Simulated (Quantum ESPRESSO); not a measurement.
Entries from a set of simulations; values are calculated unless marked as measured.

```
! title: LaMnO3: parallel and opposed starts
! method: PBEsol; plane waves with GBRV 1.5 PBEsol potentials, no spin-orbit coupling (and 1 further level or step)
! program: Quantum ESPRESSO 7.5
! settings of one run: GBRV 1.5 PBEsol, cutoff 544.23 eV, 4×4×4 k-mesh, 62 bands, fermi-dirac occupations, smearing width 0.05 eV, collinear spin, SCF threshold 2.00e-8, mesh matched on, starting moments 0 0 4.5 4.5 0 0 0 0 0 0 μB
! cost: 2 runs, 2.1 min in all on 4 MPI ranks of Intel Xeon Platinum 8488C (Sapphire Rapids), shared host (the runs of this entry)
! notes: The run is spin-polarised, with a total moment of 7.38 μB a cell (absolute 7.55). The smearing term is large for its width, so states at the Fermi level are partly filled: at this level the cell is a metal or has a gap of a few widths at most. By charge balance Mn is d4; such ions mostly distort their surroundings (Jahn–Teller), and their compounds are mostly insulators, which a run without U in an unrelaxed cell can miss.
! lowest state found: ferromagnetic (from ferro ++)
! largest site moment: 2.99 μB
! next state with moments: antiferromagnetic, 261 meV a seeded atom higher
CELL_PARAMETERS angstrom
2.75040 1.58794 4.42533
-2.75040 1.58794 4.42533
0.00000 -3.17589 4.42533
ATOMIC_POSITIONS crystal
La 0.75000 0.75000 0.75000
La 0.25000 0.25000 0.25000
Mn 0.00000 0.00000 0.00000
Mn 0.50000 0.50000 0.50000
O 0.80670 0.69330 0.25000
O 0.25000 0.80670 0.69330
O 0.69330 0.25000 0.80670
O 0.19330 0.30670 0.75000
O 0.75000 0.19330 0.30670
O 0.30670 0.75000 0.19330
```

[Logs and program files are shortened in this print: banners, set-up blocks, solver, clock and traceback lines can be left out without a mark of their own.]

[Logs are printed without paths, hosts, clocks, repeated set-up lines and the standing remarks that a program may print on its own settings, such as how far it seeks lower states.]

[Hosts, paths, dates, database ids (printed as entryN), source tags and the programs' standing remarks are cut or masked in the printed files.]

[Where a cell is said to come from a database of computed structures, the database is the Materials Project.]
